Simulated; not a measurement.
# Bands by layer and vacuum level of bilayer Bi2Te3, part 2 of 3

Wanted: the bands by layer, the work function or ionisation potential, and valence spectra of bilayer Bi2Te3.

DFT, PBEsol, plane-wave PAW, default files, scalar-relativistic (the session's first sound run).

So far, gap on the k-mesh (eV): step 2 (the crystal that the slab is cut from) 0.237.

### Step 3. Bands by layer (continued)

A(k,E), total over k along the path and E. Zero: valence-band maximum.

Ten even steps from '_' (0.0 eV⁻¹) to '@' (10.5 eV⁻¹), each cell a mean:
```
..::====--::::::==++++------======--::..::::::::::::::::--..
====--==++++====--::..::::::::::::..................::======
--====------==::________________..--====------::--====------
____..::::::::==--..__________..::--------==========--....__
------::::----::--++==::..::--========----------::::::::----
::::::::::----==----==******++==------::::::::::::::------::
::::----------======----::----======--------==----==----::::
____________....::--++++++++++--::................__________
____________________..::::::..______________________________
::::::::::------====--::::::--------::::............::::::::
::::::------------==++##%%##**++++======----------------::::
----------------==++**%%@@%%**==--------------------::::----
__..........--++++++##**++**####**++==--------------::::..__
==------==++==========......----++++++++==------------::--==
::----====------==::__________..::::--==++++++++++==--==--::
======------==--..______________..::....::::------==++======
++========::..______________________..::....______....--==++
::......________________________________..::::::::::::....::
____________________________________________________________
____________________________________________________________
____________________________________________________________
____________________________________________________________
```
Columns: k along the path (Å⁻¹) from 0 to 2.26; rows upwards: E (eV) from -7.46 to 5.33.

A(k,E), top over k along the path and E. Zero: valence-band maximum.

Ten even steps from '_' (0.01 eV⁻¹) to '@' (2.28 eV⁻¹), each cell a mean:
```
__..::----::::--++++==--::--======--::..::::::::::::::::::__
::::::::------::::::::::--::::::::..................::----::
--------------..__________________::------::::::::----------
____..::::..::----..__________..::::::------======--::....__
====----------::--==--......--========----------::::::::--==
::::----------==----==******====--------::::::::::--------::
::::--------==========------========--------------==----::::
____________....::--==========--::................__________
______________________........______________________________
..........::::--------......::--::::..........__............
::::::------------==++%%@@%%**++++====----------------::::::
----------------==++**%%@@@@##==--------==----------::::::--
..........::--++++****==--==**##**++====------------::::....
====--====++==------::______::::--==============----------==
::--======--------..__________..::::::--============--==--::
------::::----::__________________......::::::::::--==------
--------::..__________________________....__________..::----
....______________________________________..................
____________________________________________________________
____________________________________________________________
____________________________________________________________
____________________________________________________________
```
Columns: k along the path (Å⁻¹) from 0 to 2.26; rows upwards: E (eV) from -7.46 to 5.33.

A(k,E), middle over k along the path and E. Zero: valence-band maximum.

Ten even steps from '0' (0.01 eV⁻¹) to '9' (2.87 eV⁻¹), each cell a mean:
```
145321111343333322123333333232
544676543200001111111111112455
223323420000000013323222334322
001122233100000122333333333100
332222323442123444433333211223
222223333345554333322222233332
223344344443223444444444343322
000000112345555321111111100000
000000000012221000000000000000
222223444543234443222111122222
322333333346555544444444333333
232233234568987433222222222222
011211345567776755433333332210
443345444563235465554444333234
233444334310000233456655433432
334332442000000012122344465333
554444200000000000221000012455
222100000000000000012222222222
000000000000000000000000000000
000000000000000000000000000000
000000000000000000000000000000
000000000000100000000000000000
```
Columns: k along the path (Å⁻¹) from 0 to 2.26; rows upwards: E (eV) from -7.46 to 5.33.

Peaks of A(k,E) at the labelled points: for each region the eleven nearest the zero at most, each over 6 % of that point's highest, and the highest may be left out; weight and spread sum the levels within three half widths or 0.3 eV, so near peaks share levels. Peaks of the spectral function, the first 40 of 99 rows:

| point | weight on | E (eV) | A (1/eV) | weight near the peak | rms spread of levels (eV) |
| --- | --- | --- | --- | --- | --- |
| K | total | -3.52 | 7.028 | 2 | 0 |
| K | total | -2.9 | 4.241 | 3 | 0.145 |
| K | total | -2.6 | 7.422 | 3 | 0.107 |
| K | total | -2.4 | 4.615 | 3 | 0.107 |
| K | total | -1.44 | 6.853 | 2 | 0 |
| K | total | -1.1 | 4.018 | 1 | 0 |
| K | total | -0.52 | 7.124 | 3 | 0.108 |
| K | total | -0.32 | 4.417 | 3 | 0.108 |
| K | total | 1.74 | 6.906 | 3 | 0.128 |
| K | total | 2.02 | 4.272 | 3 | 0.128 |
| K | total | 2.6 | 7.792 | 3 | 0.065 |
| K | top | -3.52 | 1.731 | 0.506 | 0 |
| K | top | -2.9 | 1.13 | 0.698 | 0.151 |
| K | top | -2.6 | 1.603 | 0.709 | 0.112 |
| K | top | -2.38 | 1.233 | 0.709 | 0.112 |
| K | top | -1.44 | 1.469 | 0.431 | 0 |
| K | top | -1.1 | 0.782 | 0.192 | 0 |
| K | top | -0.52 | 1.264 | 0.504 | 0.104 |
| K | top | -0.32 | 0.697 | 0.504 | 0.104 |
| K | top | 1.74 | 1.488 | 0.644 | 0.128 |
| K | top | 2.02 | 0.922 | 0.644 | 0.128 |
| K | top | 2.6 | 1.992 | 0.778 | 0.066 |
| K | middle | -3.52 | 2.131 | 0.618 | 0 |
| K | middle | -2.9 | 1.244 | 0.922 | 0.143 |
| K | middle | -2.6 | 2.282 | 0.875 | 0.102 |
| K | middle | -2.4 | 1.224 | 0.875 | 0.102 |
| K | middle | -1.44 | 1.427 | 0.406 | 0 |
| K | middle | -1.1 | 1.012 | 0.254 | 0 |
| K | middle | -0.52 | 2.207 | 0.94 | 0.109 |
| K | middle | -0.32 | 1.381 | 0.94 | 0.109 |
| K | middle | 1.74 | 1.749 | 0.83 | 0.133 |
| K | middle | 2.02 | 1.331 | 0.83 | 0.133 |
| K | middle | 2.6 | 1.885 | 0.767 | 0.068 |
| Γ | total | -2.3 | 3.871 | 1 | 0 |
| Γ | total | -1.58 | 14.79 | 8 | 0.131 |
| Γ | total | -1.24 | 10.28 | 4 | 0.093 |
| Γ | total | -0.88 | 14.11 | 6 | 0.103 |
| Γ | total | -0.7 | 9.655 | 6 | 0.103 |
| Γ | total | 0 | 3.954 | 1 | 0 |
| Γ | total | 0.48 | 4.114 | 1 | 0 |

The DOS has structure finer than the step of the table below, so its rows give means over 1 eV, whole bins alone (the curve runs from -24.7 to 5.17 eV). Peaks (eV: height): total -22.8: 166; Te 5p -3.6: 6.91, -2.9: 7.04, -2.3: 7.82, -0.5: 9.48; Te 5s -11.6: 2.41, -10.5: 8.39, -9.6: 4.18; Bi 6p -3.6: 4.24, -2.9: 4.26, -2.3: 4.51, 1.7: 6.34; Bi 6s -12.2: 2.11, -11.6: 3.09, -11.2: 3.72, -9.6: 2.88.

Table of DOS by E, zero at the valence-band maximum; means over each step; values in states/eV/cell:

| E (eV) | total | Te 5p | Te 5s | Bi 6p | Bi 6s | Bi 5d |
| --- | --- | --- | --- | --- | --- | --- |
| -24 | 0 | 0 | 0 | 0 | 0 | 0 |
| -23 | 39.9 | 0.0315 | 0.0138 | 0.00157 | 6.1e-5 | 39.9 |
| -22 | 0.0735 | 4.3e-5 | 1.3e-5 | 0 | 0 | 0.0734 |
| -21 | 0 | 0 | 0 | 0 | 0 | 0 |
| -20 | 0 | 0 | 0 | 0 | 0 | 0 |
| -19 | 0 | 0 | 0 | 0 | 0 | 0 |
| -18 | 0 | 0 | 0 | 0 | 0 | 0 |
| -17 | 0 | 0 | 0 | 0 | 0 | 0 |
| -16 | 0 | 0 | 0 | 0 | 0 | 0 |
| -15 | 0 | 0 | 0 | 0 | 0 | 0 |
| -14 | 2.5e-4 | 0 | 1.2e-4 | 0 | 1.2e-4 | 0 |
| -13 | 1.15 | 0.0624 | 0.497 | 0.0546 | 0.533 | 0 |
| -12 | 4.09 | 0.307 | 1.57 | 0.267 | 1.94 | 0.00150 |
| -11 | 5.70 | 0.256 | 3.17 | 0.486 | 1.77 | 0.00554 |
| -10 | 5.15 | 0.207 | 3.26 | 0.382 | 1.29 | 0.00606 |
| -9 | 3.13 | 0.179 | 1.60 | 0.157 | 1.19 | 0.00166 |
| -8 | 0.749 | 0.0362 | 0.386 | 0.0190 | 0.306 | 0 |
| -7 | 0.0340 | 8.0e-4 | 0.0193 | 4.9e-5 | 0.0138 | 0 |
| -6 | 0 | 2.1e-5 | 0 | 1.5e-5 | 0 | 0 |
| -5 | 1.84 | 1.03 | 0.0331 | 0.757 | 0.00411 | 6.2e-4 |
| -4 | 5.81 | 3.38 | 0.116 | 2.23 | 0.0445 | 0.00312 |
| -3 | 7.89 | 4.72 | 0.214 | 2.80 | 0.0982 | 0.00407 |
| -2 | 8.39 | 5.40 | 0.251 | 2.55 | 0.111 | 0.00639 |
| -1 | 8.56 | 7.17 | 0.104 | 0.830 | 0.326 | 0.0109 |
| 0 | 3.54 | 2.94 | 0.0610 | 0.257 | 0.224 | 0.00322 |
| 1 | 2.94 | 0.847 | 0.174 | 1.77 | 0.0276 | 6.7e-4 |
| 2 | 8.32 | 3.23 | 0.283 | 4.35 | 0.0538 | 0.00240 |
| 3 | 6.21 | 2.44 | 0.115 | 2.93 | 0.0280 | 8.0e-4 |
| 4 | 8.09 | 2.36 | 0.0585 | 2.59 | 0.0103 | 3.8e-4 |

Sums over each group's atoms; a table of it gives point samples, which can step over narrow peaks. DOS of the group against E, zero at the valence-band maximum; 7 of 14 lines; values in states/eV:

| E (eV) | other layers: Te 5p | middle: Te 5p | other layers: Bi 6p | other layers: Bi 6s | layer 3: Te 5p | layer 1: Te 5p | middle: Te 5s |
| --- | --- | --- | --- | --- | --- | --- | --- |
| -24 | 0 | 0 | 0 | 0 | 0 | 0 | 0 |
| -23 | 0.0152 | 0.0120 | 0.00151 | 6.2e-5 | 0.00807 | 0.00712 | 0.00603 |
| -22 | 0 | 0 | 0 | 0 | 0 | 0 | 0 |
| -21 | 0 | 0 | 0 | 0 | 0 | 0 | 0 |
| -20 | 0 | 0 | 0 | 0 | 0 | 0 | 0 |
| -19 | 0 | 0 | 0 | 0 | 0 | 0 | 0 |
| -18 | 0 | 0 | 0 | 0 | 0 | 0 | 0 |
| -17 | 0 | 0 | 0 | 0 | 0 | 0 | 0 |
| -16 | 0 | 0 | 0 | 0 | 0 | 0 | 0 |
| -15 | 0 | 0 | 0 | 0 | 0 | 0 | 0 |
| -14 | 0 | 0 | 0 | 0 | 0 | 0 | 0 |
| -13 | 0.0201 | 0.0323 | 0.0475 | 0.577 | 0.00887 | 0.0113 | 0.244 |
| -12 | 0.0767 | 0.0633 | 0.136 | 0.956 | 0.0412 | 0.0355 | 0.443 |
| -11 | 0.0493 | 0.0637 | 0.236 | 0.826 | 0.0240 | 0.0253 | 0.553 |
| -10 | 0.0651 | 0.0931 | 0.187 | 1.06 | 0.0491 | 0.0160 | 0.896 |
| -9 | 0.0633 | 0.0494 | 0.124 | 0.931 | 0.0355 | 0.0277 | 0.493 |
| -8 | 0.0178 | 0.0234 | 0.0256 | 0.392 | 0.00627 | 0.0115 | 0.195 |
| -7 | 0 | 0 | 0 | 2.1e-5 | 0 | 0 | 1.5e-5 |
| -6 | 0 | 0 | 0 | 0 | 0 | 0 | 0 |
| -5 | 0.250 | 0.483 | 0.582 | 0.00326 | 0.206 | 0.0445 | 0.0104 |
| -4 | 0.871 | 1.40 | 1.61 | 0.0383 | 0.630 | 0.242 | 0.0308 |
| -3 | 1.81 | 1.99 | 2.51 | 0.0998 | 0.890 | 0.924 | 0.0768 |
| -2 | 1.66 | 1.35 | 1.82 | 0.0439 | 0.552 | 1.10 | 0.0744 |
| -1 | 2.89 | 1.78 | 0.687 | 0.298 | 1.38 | 1.51 | 0.0510 |
| 0 | 0.348 | 0.454 | 0.130 | 0.0703 | 0.167 | 0.181 | 0.0281 |
| 1 | 0.217 | 0.262 | 1.31 | 0.0218 | 0.0173 | 0.200 | 0.0757 |
| 2 | 0.854 | 1.17 | 2.82 | 0.0375 | 0.134 | 0.720 | 0.0407 |
| 3 | 0.844 | 0.546 | 2.09 | 0.0209 | 0.583 | 0.260 | 0.0454 |
| 4 | 0.827 | 0.693 | 1.95 | 0.00647 | 0.602 | 0.225 | 0.0198 |
| 5 | 0.272 | 0.497 | 0.834 | 0.00234 | 0.217 | 0.0551 | 0.0107 |

Simulated valence spectra by photon energy, shown to 13 eV, since a deeper line would dwarf them at some energies; the 100 % can be that line's tail at the edge; this run's widths, added to any smearing of the DOS itself: Gaussian 0.3 eV, Lorentzian 0.05 eV plus 0.08 an eV of depth. Intensity against binding energy, zero at the valence-band maximum; values in % of the maximum within 13 eV:

| binding energy (eV) | 21.2 eV | 100 eV | 1486.7 eV | 5950 eV |
| --- | --- | --- | --- | --- |
| -1 | 1.49 | 3.63 | 2.78 | 2.93 |
| 0 | 22.5 | 16.0 | 24.6 | 26.0 |
| 1 | 98.5 | 62.2 | 91.4 | 89.4 |
| 2 | 86.6 | 57.6 | 75.4 | 82.5 |
| 3 | 79.0 | 52.1 | 73.3 | 86.2 |
| 4 | 42.2 | 27.3 | 43.6 | 54.2 |
| 5 | 13.0 | 12.6 | 16.9 | 21.5 |
| 6 | 2.18 | 8.85 | 6.27 | 7.68 |
| 7 | 1.40 | 12.2 | 7.76 | 10.1 |
| 8 | 2.55 | 28.2 | 18.5 | 26.9 |
| 9 | 5.67 | 68.9 | 41.9 | 62.0 |
| 10 | 6.83 | 99.8 | 59.5 | 88.0 |
| 11 | 4.83 | 78.6 | 56.8 | 87.1 |
| 12 | - | 55.9 | 41.8 | 64.1 |

Maxima picked by a test of local sharpness, so broad peaks and shoulders can be missing; peaks within 0.45 eV of a curve's cut are left out. Valence peaks, by row:

| photon energy (eV) | binding energy (eV) | height (% of the maximum within 13 eV) | main shell | its share (%) |
| --- | --- | --- | --- | --- |
| 21.2 | 9.709 | 7.128 | Bi 6p | 34.68 |
| 21.2 | 3.609 | 60.82 | Te 5p | 62.71 |
| 21.2 | 2.859 | 82.64 | Te 5p | 67.72 |
| 21.2 | 2.309 | 93.88 | Te 5p | 70.88 |
| 21.2 | 0.9093 | 99.02 | Te 5p | 93.14 |
| 21.2 | 0.6593 | 100 | Te 5p | 94.51 |
| 100 | 22.81 | 1509 | Bi 5d | 99.96 |
| 100 | 9.909 | 100 | Te 5s | 85.26 |
| 100 | 3.609 | 37.74 | Te 5p | 50.52 |
| 100 | 2.309 | 62.47 | Te 5p | 60.62 |
| 100 | 1.009 | 62.35 | Te 5p | 82.72 |
| 1487 | 22.81 | 730.7 | Bi 5d | 99.94 |
| 1487 | 10.51 | 64.17 | Te 5s | 71.25 |
| 1487 | 3.609 | 58.97 | Te 5p | 67.41 |
| 1487 | 2.859 | 75.95 | Te 5p | 69.06 |
| 1487 | 2.309 | 84.41 | Te 5p | 70.85 |
| 1487 | 0.5593 | 100 | Te 5p | 89.12 |
| 5950 | 22.81 | 670.1 | Bi 5d | 99.91 |
| 5950 | 10.56 | 96.68 | Te 5s | 68.34 |
| 5950 | 3.609 | 71.47 | Te 5p | 52.81 |
| 5950 | 2.909 | 88.6 | Te 5p | 53.53 |
| 5950 | 2.309 | 96.28 | Te 5p | 55.06 |
| 5950 | 0.5093 | 100 | Te 5p | 80.27 |

From the valence-band maximum. Table of planar mean, electrostatic potential by z:

z (Å), planar mean, electrostatic potential (eV) and a bar from the least value:
```
        0        5.2 ##############################
        1        5.2 ##############################
        2        5.2 ##############################
        3        5.2 ##############################
        4        5.2 ##############################
        5        5.1 ##############################
        6        4.9 #############################
        7        1.1 ######################
        8        1.0 ######################
        9       -6.3 #######
       10       -6.4 #######
       11       -1.1 ##################
       12       -1.0 ##################
       13       -6.5 #######
       14       -6.3 #######
       15        0.7 #####################
       16        0.3 ####################
       17       -0.5 ###################
       18       -1.7 ################
       19       -9.5 #
       20       -2.6 ##############
       21        0.9 #####################
       22       -1.4 #################
       23       -9.8 
       24       -3.9 ############
       25        1.5 #######################
       26        3.3 ##########################
       27        5.0 ##############################
       28        5.1 ##############################
       29        5.2 ##############################
       30        5.2 ##############################
       31        5.2 ##############################
       32        5.2 ##############################
```

Sums over each group's atoms; left-over states aren't shared out by site. Site centres, by row:

| group | element | shell | occupied states | centre of occupied part (eV) | centre up to the window's top (eV) |
| --- | --- | --- | --- | --- | --- |
| layer 1 | Te | 5s | 1.891 | -9.882 | -9.265 |
| layer 1 | Te | 5p | 4.254 | -2.169 | -0.8865 |
| layer 2 | Bi | 6s | 1.964 | -9.78 | -9.611 |
| layer 2 | Bi | 6p | 2.665 | -3.91 | -0.3985 |
| layer 2 | Bi | 5d | 9.998 | -22.8 | -22.79 |
| layer 3 | Te | 5s | 1.858 | -9.997 | -9.21 |
| layer 3 | Te | 5p | 4.4 | -2.521 | -1.015 |
| middle | Te | 5s | 3.792 | -9.968 | -9.385 |
| middle | Te | 5p | 8.408 | -2.618 | -1.084 |
| other layers | Bi | 6s | 5.884 | -9.793 | -9.605 |
| other layers | Bi | 6p | 8.102 | -3.846 | -0.3699 |
| other layers | Bi | 5d | 30 | -22.78 | -22.78 |
| other layers | Te | 5s | 3.749 | -9.939 | -9.238 |
| other layers | Te | 5p | 8.654 | -2.348 | -0.9508 |

Recipe: projected DOS times atomic cross section and asymmetry factor (linear light, 30° from the polarisation), occupied states only, Fermi edge at 77 K, a Lorentzian width of 0.05 eV growing by 0.08 eV per eV of binding energy, and a resolution of 0.3 eV. Each atom is damped by exp[−depth/(λ cos θ)], θ = 75° from the normal, λ from the universal curve. Curves are cut 10 eV under the photon energy, above any shell that the free atom's threshold puts out of reach, or at the lower edge of the window: 11.2 eV at 21.2 eV, 24.8 eV at 100 eV, 24.8 eV at 1486.7 eV and 24.8 eV at 5950 eV. Matrix elements of the solid and inelastic losses aren't modelled, nor non-dipole terms, which matter above 3 keV.

How the area divides among the shells (%):

| shell | 21.2 eV | 100 eV | 1486.7 eV | 5950 eV |
| --- | --- | --- | --- | --- |
| Te 5s | 0.4 | 6.7 | 6.4 | 9.2 |
| Te 5p | 74.4 | 3.2 | 10.1 | 9.2 |
| Bi 6s | 2.3 | 0.5 | 2.6 | 5.2 |
| Bi 6p | 23.0 | 0.8 | 2.2 | 4.2 |
| Bi 5d | 0.0 | 88.8 | 78.7 | 72.2 |

Cross sections used, in Mb an electron:

| shell | 21.2 eV | 100 eV | 1486.7 eV | 5950 eV |
| --- | --- | --- | --- | --- |
| Te 5s | 0.034 | 0.042 | 8.4e-4 | 6.2e-5 |
| Te 5p | 1.4 | 0.020 | 6.2e-4 | 3.1e-5 |
| Bi 6s | 0.44 | 0.016 | 5.5e-4 | 5.3e-5 |
| Bi 6p | 1.4 | 0.019 | 3.6e-4 | 3.2e-5 |
| Bi 5d | - | 0.42 | 0.0041 | 1.8e-4 |

Run time: 38 s on 4 threads of Intel Xeon Platinum 8223CL at 3.00GHz (Skylake/Cascade Lake), shared host (SCF, states at listed k-points, fields at the nuclei and DOS, PBEsol, Bi2Te3, 10 atoms, k-mesh 6×6×1, cutoff 420 eV).

(Continued in part 3 of 3.)

[Logs are printed without paths, hosts, clocks, repeated set-up lines and the standing remarks that a program may print on its own settings, such as how far it seeks lower states.]

[Hosts, paths, dates, database ids (printed as entryN), source tags and the programs' standing remarks are cut or masked in the printed files.]

[Maps of the electrostatic potential energy from the program leave out the sawtooth potential of an applied field or a dipole correction, so their vacuum need not be flat; work functions include it.]
